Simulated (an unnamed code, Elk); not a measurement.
## Optical response of a layer of PbO2 (model structure)

Aim: how much light one layer of PbO2 (model structure) absorbs, and at which energies. The cell was made here by substitution or stacking, whether or not such a phase is known. The cell is first relaxed with the unnamed code.

Program: Elk 11.2.3 (patched build). Level of theory: DFT, PBE, all-electron APW+lo, Dirac cores, scalar-relativistic bands, independent-particle optical response without local fields. Results are calculated unless marked as measured.

## (1) The starting structure

The cell holds 3 atoms: 1 Pb and 2 O. Its edges and angles: a = 3.309 Å, b = 3.309 Å, c = 27.956 Å, α = 90.0°, β = 90.0°, γ = 60.0°. All Sn replaced by Pb in a single layer of SnO2. Vacuum lies along c. The height across the vacuum is the one that the program set for its solve, not the one typed.

## (2) Relaxation

Spectra hang on bond lengths, so the cell is first brought to its minimum.

This step: DFT, PBE, plane-wave PAW, default files, scalar-relativistic, relaxation (unnamed code).

Contents of input.yaml:

```yaml
crystal:
  lattice:
    - [3.3093720308, -2.9e-09, 0.0]
    - [1.6546860179, 2.8660002478, 0.0]
    - [0.0, 0.0, 18.03074667]
  atoms:
    - { symbol: Pb, position: [0.3333333333, 0.3333333333, 0.5] }
    - { symbol: O, position: [0.0, 0.0, 0.44237743] }
    - { symbol: O, position: [0.6666666667, 0.6666666667, 0.55762257] }
  periodic: [true, true, false]
kpoints:
  mp_grid: { grid: [8, 8, 1] }
scf:
  occupations: { method: fermi_dirac, width: 0.05 }
hamiltonian:
  xc: pbe
output:
  forces: true
  stress: true
relax:
  f_tol: 0.02
  max_steps: 50
  cell: {}
```

The run is started by

```console
dft run input.yaml --threads 4 --pin off --max-ram 8192MiB --backend cpu --events-out ev --progress --plain --runs-dir out
```

Numbers of over 12 decimals in the logs are rounded to 6 here.

Log:

```text
Warning: crystal.periodic: the lattice vector that does not repeat stood 0.000° off the slab's normal, 18.031 Å along it as the deck builds it. The run solves the slab on a vector along the normal, 27.956 Å long, with every atom where it was (on the deck's vector they left 15.95 Å outside them, and the widest stretch free of ions among them is 1.04 Å). A fractional position that the run reports is one of the run's ce [...]
crystal.periodic: the lattice vector that does not repeat stood 0.000° off the slab's normal, 18.031 Å along it as the deck builds it. The run solves the slab on a vector along the normal, 27.956 Å long, with every atom where it was (on the deck's vector they left 15.95 Å outside them, and the widest stretch free of ions among them is 1.04 Å). A fractional position that the run reports is one of the run's cell, which [...]
Engine: dft, aarch64-unknown-linux-gnu
Pseudopotentials: kind: paw
Pseudopotential: Pb, paw, valence charge 14, recommended cutoff 420 eV (normal), Pb.paw
Pseudopotential: O, paw, valence charge 6, recommended cutoff 420 eV (normal), O.paw
Functional definition: PBE
  parameter kappa = 0.804
  parameter beta = 0.066725
  exchange = pbe_x(kappa = kappa, mu = beta*pi^2/3)
  correlation = pbe_c(beta = beta)
Crystal: 3 atoms, lattice volume = 265.152 Å³
Basis set: ecut = 420 eV, 5253 PW (Γ), exchange–correlation on 48×48×384 points (8 copies of the dense FFT grid, shifted against one another)
Bands: 17, of which v1, the nominal top of the filled ones, is band 13 counted from 1 (12 counted from 0)
Symmetry: 12 space group operations
Space group: P-3m1 (ITA 164), of the structure as read, at distance tolerance 6.4e-5 Å
k-points: 10 of 64
Non-local potential: Pb, projectors of the file, l = 0: 2, l = 1: 2, l = 2: 2, l = 3: 2
Non-local potential: O, projectors of the file, l = 0: 2, l = 1: 2, l = 2: 1
PAW form: soft (Blöchl's): semilocal exchange-correlation on the pseudo side does not see the compensation charge
PAW one-centre angular grid: Pb, 590 points (default); XC on 64 Gauss nodes
PAW one-centre angular grid: O, 110 points (default); XC on 64 Gauss nodes
Initial density: superposition of atomic densities (neutral atoms: chi_scale 0, normalization atom), corrected by the library's trained network
Initial wavefunctions: pseudopotential atomic-orbital guess
Functional: x = pbe(κ = 0.804, μ = 0.219515), c = pbe(β = 0.066725)
SCF iter   1: F=—  HF=-13038.299727 eV  |F-HF|=—  |Δ(HF+E_count)|=         —  Δρ=1.39e-3  dr2=4.36e-3  ethr=1.77e-3  ⟨swp⟩=13.0  Hψ=1670  notcnv=0
preconditioner: auto → none  [insulator: Δε(μ)=1.675 eV  Ē_g=16.777 eV  σ=0.050 eV  W_gap=1.00  n_scr=16 (ndim 8)  ℏωp=11.6 eV  f_vac=0.816  D(μ)=0.00/eV (n_scr^D=0)  ε∞_Penn≈1.5]
SCF iter   2: F=—  HF=-13038.300130 eV  |F-HF|=—  |Δ(HF+E_count)|=   4.03e-4  Δρ=8.38e-4  dr2=1.09e-3  ethr=1.68e-5  ⟨swp⟩=3.8  Hψ=587  notcnv=0
SCF iter   3: F=—  HF=-13038.300287 eV  |F-HF|=—  |Δ(HF+E_count)|=   1.57e-4  Δρ=3.53e-4  dr2=1.85e-4  ethr=4.20e-6  ⟨swp⟩=4.0  Hψ=416  notcnv=0
SCF iter   4: F=—  HF=-13038.300460 eV  |F-HF|=—  |Δ(HF+E_count)|=   1.73e-4  Δρ=1.52e-4  dr2=3.91e-5  ethr=7.13e-7  ⟨swp⟩=3.0  Hψ=365  notcnv=0
SCF iter   5: F=—  HF=-13038.300499 eV  |F-HF|=—  |Δ(HF+E_count)|=   3.93e-5  Δρ=3.81e-5  dr2=2.75e-6  ethr=1.50e-7  ⟨swp⟩=3.4  Hψ=374  notcnv=0
SCF iter   6: F=-13038.300509 eV  HF=-13038.300508 eV  |F-HF|=2.69e-7  |Δ(HF+E_count)|=   9.25e-6  Δρ=3.49e-6  dr2=3.53e-8  ethr=3.85e-10  ⟨swp⟩=7.4  Hψ=1279  notcnv=0
SCF 1 converged in 6 iterations: F = -13038.300509 eV  dr2 = 3.53e-8
  greatest PAW one-centre occupation: 0.988 electrons in one spin orbital (limit 2), on the Pb atom at site 0 (counted from 0), in its partial waves of l = 2
relax step   1: F+E_penalty+E_count = -13038.30050862 eV  Δ(F+E_penalty+E_count) = +0.000e0 eV  max|allowed force component| = 8.318e-1 eV/Å  Δτ_max = 0.0000 Å  P = +6.692 N/m  Ω = 265.152 Å³  fix = [c, alpha, beta]  reactions: c +0.000 N/m  (6 SCF iters, dr2 threshold 1.00e-7 eV, accepted)
Crystal: 3 atoms, lattice volume = 279.366 Å³
Basis set: ecut = 420 eV, 5469 PW (Γ), exchange–correlation on 48×48×384 points (8 copies of the dense FFT grid, shifted against one another)
Initial density: handed on by an earlier stage of this run
Initial wavefunctions: those handed on with the density
iter 1 solved again at ethr=3.38e-4 eV; its pass at ethr=3.10e-3 eV (dr2=8.80e-2 eV) is discarded
SCF iter   1: F=—  HF=-13038.448161 eV  |F-HF|=—  |Δ(HF+E_count)|=         —  Δρ=6.27e-3  dr2=9.14e-2  ethr=3.38e-4  ⟨swp⟩=2.5  Hψ=1575  notcnv=0
preconditioner: auto → none  [insulator: Δε(μ)=1.277 eV  Ē_g=16.232 eV  σ=0.050 eV  W_gap=1.00  n_scr=16 (ndim 8)  ℏωp=11.3 eV  f_vac=0.816  D(μ)=0.00/eV (n_scr^D=0)  ε∞_Penn≈1.5]
SCF iter   2: F=—  HF=-13038.431887 eV  |F-HF|=—  |Δ(HF+E_count)|=   1.63e-2  Δρ=3.76e-3  dr2=3.02e-2  ethr=3.38e-4  ⟨swp⟩=3.3  Hψ=384  notcnv=0
SCF iter   3: F=—  HF=-13038.423750 eV  |F-HF|=—  |Δ(HF+E_count)|=   8.14e-3  Δρ=8.38e-4  dr2=8.61e-4  ethr=1.16e-4  ⟨swp⟩=3.3  Hψ=455  notcnv=0
SCF iter   4: F=—  HF=-13038.423835 eV  |F-HF|=—  |Δ(HF+E_count)|=   8.54e-5  Δρ=2.20e-4  dr2=4.41e-5  ethr=3.31e-6  ⟨swp⟩=3.4  Hψ=390  notcnv=0
SCF iter   5: F=—  HF=-13038.423879 eV  |F-HF|=—  |Δ(HF+E_count)|=   4.37e-5  Δρ=3.45e-5  dr2=1.53e-6  ethr=1.70e-7  ⟨swp⟩=2.8  Hψ=313  notcnv=0
SCF iter   6: F=-13038.423880 eV  HF=-13038.423880 eV  |F-HF|=6.27e-8  |Δ(HF+E_count)|=   1.02e-6  Δρ=6.46e-6  dr2=4.63e-8  ethr=1.15e-9  ⟨swp⟩=8.0  Hψ=958  notcnv=0
SCF 2 converged in 6 iterations: F = -13038.423880 eV  dr2 = 4.63e-8
  greatest PAW one-centre occupation: 0.987 electrons in one spin orbital (limit 2), on the Pb atom at site 0 (counted from 0), in its partial waves of l = 2
relax step   2: F+E_penalty+E_count = -13038.42388022 eV  Δ(F+E_penalty+E_count) = -1.234e-1 eV  max|allowed force component| = 3.461e-2 eV/Å  Δτ_max = 0.0271 Å  P = +0.504 N/m  Ω = 279.366 Å³  energy of the carried Pulay correction = -7.472e-3 eV  fix = [c, alpha, beta]  reactions: c +0.000 N/m  (6 SCF iters, dr2 threshold 3.00e-7 eV, accepted)
Crystal: 3 atoms, lattice volume = 281.207 Å³
Basis set: ecut = 420 eV, 5493 PW (Γ), exchange–correlation on 48×48×384 points (8 copies of the dense FFT grid, shifted against one another)
iter 1 solved again at ethr=2.10e-6 eV; its pass at ethr=3.10e-3 eV (dr2=5.47e-4 eV) is discarded
SCF iter   1: F=—  HF=-13038.423948 eV  |F-HF|=—  |Δ(HF+E_count)|=         —  Δρ=4.32e-4  dr2=5.60e-4  ethr=2.10e-6  ⟨swp⟩=4.0  Hψ=1447  notcnv=0
preconditioner: auto → none  [insulator: Δε(μ)=1.298 eV  Ē_g=16.264 eV  σ=0.050 eV  W_gap=1.00  n_scr=16 (ndim 8)  ℏωp=11.3 eV  f_vac=0.815  D(μ)=0.00/eV (n_scr^D=0)  ε∞_Penn≈1.5]
SCF iter   2: F=—  HF=-13038.423848 eV  |F-HF|=—  |Δ(HF+E_count)|=   1.00e-4  Δρ=3.03e-4  dr2=1.67e-4  ethr=2.10e-6  ⟨swp⟩=3.1  Hψ=324  notcnv=0
SCF iter   3: F=—  HF=-13038.423818 eV  |F-HF|=—  |Δ(HF+E_count)|=   2.95e-5  Δρ=8.75e-5  dr2=1.29e-5  ethr=6.42e-7  ⟨swp⟩=3.4  Hψ=343  notcnv=0
SCF iter   4: F=—  HF=-13038.423818 eV  |F-HF|=—  |Δ(HF+E_count)|=   4.11e-7  Δρ=2.55e-5  dr2=7.13e-7  ethr=4.96e-8  ⟨swp⟩=3.2  Hψ=373  notcnv=0
SCF iter   5: F=-13038.423818 eV  HF=-13038.423818 eV  |F-HF|=1.11e-8  |Δ(HF+E_count)|=   3.46e-7  Δρ=3.15e-6  dr2=1.68e-8  ethr=1.15e-9  ⟨swp⟩=7.3  Hψ=852  notcnv=0
SCF 3 converged in 5 iterations: F = -13038.423818 eV  dr2 = 1.68e-8
relax step   3: F+E_penalty+E_count = -13038.42381811 eV  Δ(F+E_penalty+E_count) = +6.211e-5 eV  max|allowed force component| = 2.281e-2 eV/Å  Δτ_max = 0.0041 Å  P = +0.040 N/m  Ω = 281.207 Å³  energy of the carried Pulay correction = -8.412e-3 eV  fix = [c, alpha, beta]  reactions: c +0.000 N/m  (5 SCF iters, dr2 threshold 3.00e-7 eV, accepted)
[...]
relax step   4: F+E_penalty+E_count = -13038.42391734 eV  Δ(F+E_penalty+E_count) = -9.924e-5 eV  max|allowed force component| = 2.807e-3 eV/Å  Δτ_max = 0.0029 Å  P = -0.005 N/m  Ω = 281.117 Å³  energy of the carried Pulay correction = -8.366e-3 eV  fix = [c, alpha, beta]  reactions: c -0.000 N/m  (5 SCF iters, dr2 threshold 3.25e-8 eV, accepted)
[...]
relax step   5: F+E_penalty+E_count = -13038.43617271 eV  Δ(F+E_penalty+E_count) = -1.226e-2 eV  max|allowed force component| = 1.726e-3 eV/Å  Δτ_max = 0.0000 Å  P = +0.225 N/m  Ω = 281.117 Å³  fix = [c, alpha, beta]  reactions: c +0.000 N/m  stress off target by 2.25e-1 N/m on what of the cell is left free  SCF on the basis re-selected at this cell (its energy is not comparable with the rows above)  (7 SCF iters)
[...]
relax step   6: F+E_penalty+E_count = -13038.43595976 eV  Δ(F+E_penalty+E_count) = +2.129e-4 eV  max|allowed force component| = 3.781e-4 eV/Å  Δτ_max = 0.0028 Å  P = +0.023 N/m  Ω = 282.062 Å³  energy of the carried Pulay correction = -4.802e-4 eV  fix = [c, alpha, beta]  reactions: c +0.000 N/m  (5 SCF iters, dr2 threshold 8.66e-8 eV, accepted)
iter 1 solved again at ethr=5.25e-8 eV; its pass at ethr=3.10e-3 eV (dr2=1.37e-5 eV) is discarded
SCF iter   1: F=—  HF=-13038.436213 eV  |F-HF|=—  |Δ(HF+E_count)|=         —  Δρ=2.05e-5  dr2=7.70e-8  ethr=5.25e-8  ⟨swp⟩=7.3  Hψ=2530  notcnv=0
preconditioner: auto → none  [insulator: Δε(μ)=1.287 eV  Ē_g=16.233 eV  σ=0.050 eV  W_gap=1.00  n_scr=16 (ndim 8)  ℏωp=11.3 eV  f_vac=0.815  D(μ)=0.00/eV (n_scr^D=0)  ε∞_Penn≈1.5]
SCF iter   2: F=—  HF=-13038.436353 eV  |F-HF|=—  |Δ(HF+E_count)|=   1.39e-4  Δρ=9.98e-6  dr2=1.84e-8  ethr=2.96e-10  ⟨swp⟩=4.0  Hψ=446  notcnv=0
SCF iter   3: F=—  HF=-13038.436418 eV  |F-HF|=—  |Δ(HF+E_count)|=   6.59e-5  Δρ=2.83e-6  dr2=1.31e-8  ethr=7.08e-11  ⟨swp⟩=4.3  Hψ=453  notcnv=0
SCF iter   4: F=—  HF=-13038.436423 eV  |F-HF|=—  |Δ(HF+E_count)|=   4.91e-6  Δρ=6.52e-7  dr2=2.27e-10  ethr=5.03e-11  ⟨swp⟩=3.6  Hψ=368  notcnv=0
SCF iter   5: F=-13038.436425 eV  HF=-13038.436424 eV  |F-HF|=1.50e-7  |Δ(HF+E_count)|=   1.15e-6  Δρ=1.25e-7  dr2=8.43e-12  ethr=1.00e-12  ⟨swp⟩=8.9  Hψ=1436  notcnv=0
SCF 7 converged in 5 iterations: F = -13038.436425 eV  dr2 = 8.43e-12
relax step   7: F+E_penalty+E_count = -13038.43642464 eV  Δ(F+E_penalty+E_count) = -4.649e-4 eV  max|allowed force component| = 4.060e-4 eV/Å  Δτ_max = 0.0000 Å  P = +0.027 N/m  Ω = 282.062 Å³  fix = [c, alpha, beta]  reactions: c +0.000 N/m  stress off target by 2.66e-2 N/m on what of the cell is left free  SCF on the basis re-selected at this cell (its energy is not comparable with the rows above)  (5 SCF iters)
basis re-selected at this cell: Δ(F+E_penalty+E_count) = -4.649e-4 eV, ΔP = +0.003 N/m vs the last step (what re-selecting the basis moved, of the pressure what is left beyond the Pulay correction that the steps carried, after the strain that the cell walked since its last selection, with what the two solves' SCF thresholds leave and, on support functions, any second-order correction that the steps lacked; it is no m [...]
SCF converged after 5 iterations
Free energy (F): -13038.436425 eV
Harris-Foulkes:  -13038.436424 eV  (|F-HF|=1.50e-7)
Internal energy: -13038.436424 eV  (E = F + TS)
E sigma→0 (E₀):  -13038.436424 eV
Entropy (-TS):   -0.000001 eV (-0.000 meV/atom)
Fermi energy:    -7.365868 eV
--- Per-component energies (eV) ---
  E_band       = -449.364757
  E_kinetic    = 637.328758
  E_local      = -37910.543164  (includes V_loc(G=0)·N_el)
  E_nonlocal   = 451.105854
  E_hartree    = 18554.758385
  E_xc         = -363.148168
  E_vxc        = -314.665934  (∫ρ·V_xc dr)
  E_paw        = -10731.708128  (= ΣΔE_a)
  E_vpaw       = -422.111589  (= ΣTr[D̂ρ^β])
  E_aug_tail   = 0.004720  (compensation charges beyond the density's cutoff)
  E_ewald      = 16323.765319
  E_smearing   = -0.000001  (= −TS)
  E_closure    = 0.000000  (closes the sum)
  Σ components = -13038.436425   (vs F -13038.436425, Δ=0.00e0)
--- Forces (eV/Å), atoms counted from 1 ---
  atom   1  Pb     0.00000000     0.00000000     0.00000000
  atom   2  O      0.00000000    -0.00000000     0.00040601
  atom   3  O     -0.00000000    -0.00000000    -0.00040601
  max |Σ_I F_I| component: 1.85e-17 eV/Å
--- 2D stress c σ (N/m, compression-positive) ---
        0.026649       0.000000       0.000000
        0.000000       0.026649      -0.000000
        0.000000      -0.000000       0.000000
  P = ½ c Tr σ = 0.0266 N/m
--- Relaxed structure (5 steps of the walk, 5 accepted, 2 SCFs on fresh bases) ---
  F+E_penalty+E_count = -13038.43642464 eV   max|allowed force component| = 4.060e-4 eV/Å   (the final SCF, on the basis selected at the relaxed cell)
  cell:  # Å, volume = 282.0619 Å³
    - [3.413266, -2.9842096900099126e-9, 0]
    - [1.706633, 2.955975, 0]
    - [0, 0, 27.955912]
  atoms:
    - { symbol: Pb, position: [0.333333, 0.333333, 0.322485] }
    - { symbol: O, position: [4.445069802297694e-19, 0, 0.284500] }
    - { symbol: O, position: [0.666667, 0.666667, 0.360471] }
```

It took 5.5 s on 4 threads of Arm Neoverse V2, shared host; peak memory 0.51 GiB.

With the open boundary the program solves in a cell lengthened to 28.0 Å along the normal; volumes below are of that cell.

The steps of the relaxation:

| step | energy less that of the first step (eV) | largest force component (eV/Å) | volume (Å³) |
| --- | --- | --- | --- |
| 1 | 0.0000 | 0.8318 | 265.15 |
| 2 | -0.1234 | 0.0346 | 279.37 |
| 3 | -0.1233 | 0.0228 | 281.21 |
| 4 | -0.1234 | 0.0028 | 281.12 |
| 5* | -0.1357 | 0.0017 | 281.12 |
| 6 | -0.1355 | 0.0004 | 282.06 |
| 7* | -0.1359 | 0.0004 | 282.06 |

Relaxation steps marked * repeat the geometry before them on a plane-wave basis chosen anew for their cell, so energy and pressure can jump there.

The run keeps the 12 symmetry operations that it works with, so distortions that break them were not tested.

| cell as run | before | after | change |
| --- | --- | --- | --- |
| a (Å) | 3.309 | 3.413 | +3.1 % |
| b (Å) | 3.309 | 3.413 | +3.1 % |

The atoms that moved most (Å, along periodic axes as changes of fractional coordinates times the final cell, across vacuum about the mean position):

| atom | dx | dy | dz | length |
| --- | --- | --- | --- | --- |
| O3 | 0.000 | 0.000 | 0.023 | 0.023 |
| O2 | 0.000 | 0.000 | -0.023 | 0.023 |

Final coordinates:

```xyz
3
Lattice="3.4133 0.0000 0.0000 1.7066 2.9560 0.0000 0.0000 0.0000 27.9559" Properties=species:S:1:pos:R:3
Pb    1.7066    0.9853    9.0154
O     0.0000    0.0000    7.9534
O     3.4133    1.9706   10.0773
```

The relaxation ends with a largest force component of 4.1e-4 eV/Å.

(Part 1 of 2 ends here.)

[Machine, clock and banner lines and Python warnings are left out of the logs.]

[Logs are printed without paths, hosts, clocks, repeated set-up lines and the standing remarks that a program may print on its own settings, such as how far it seeks lower states.]

[Hosts, paths, dates, database ids (printed as entryN), source tags and the programs' standing remarks are cut or masked in the printed files.]
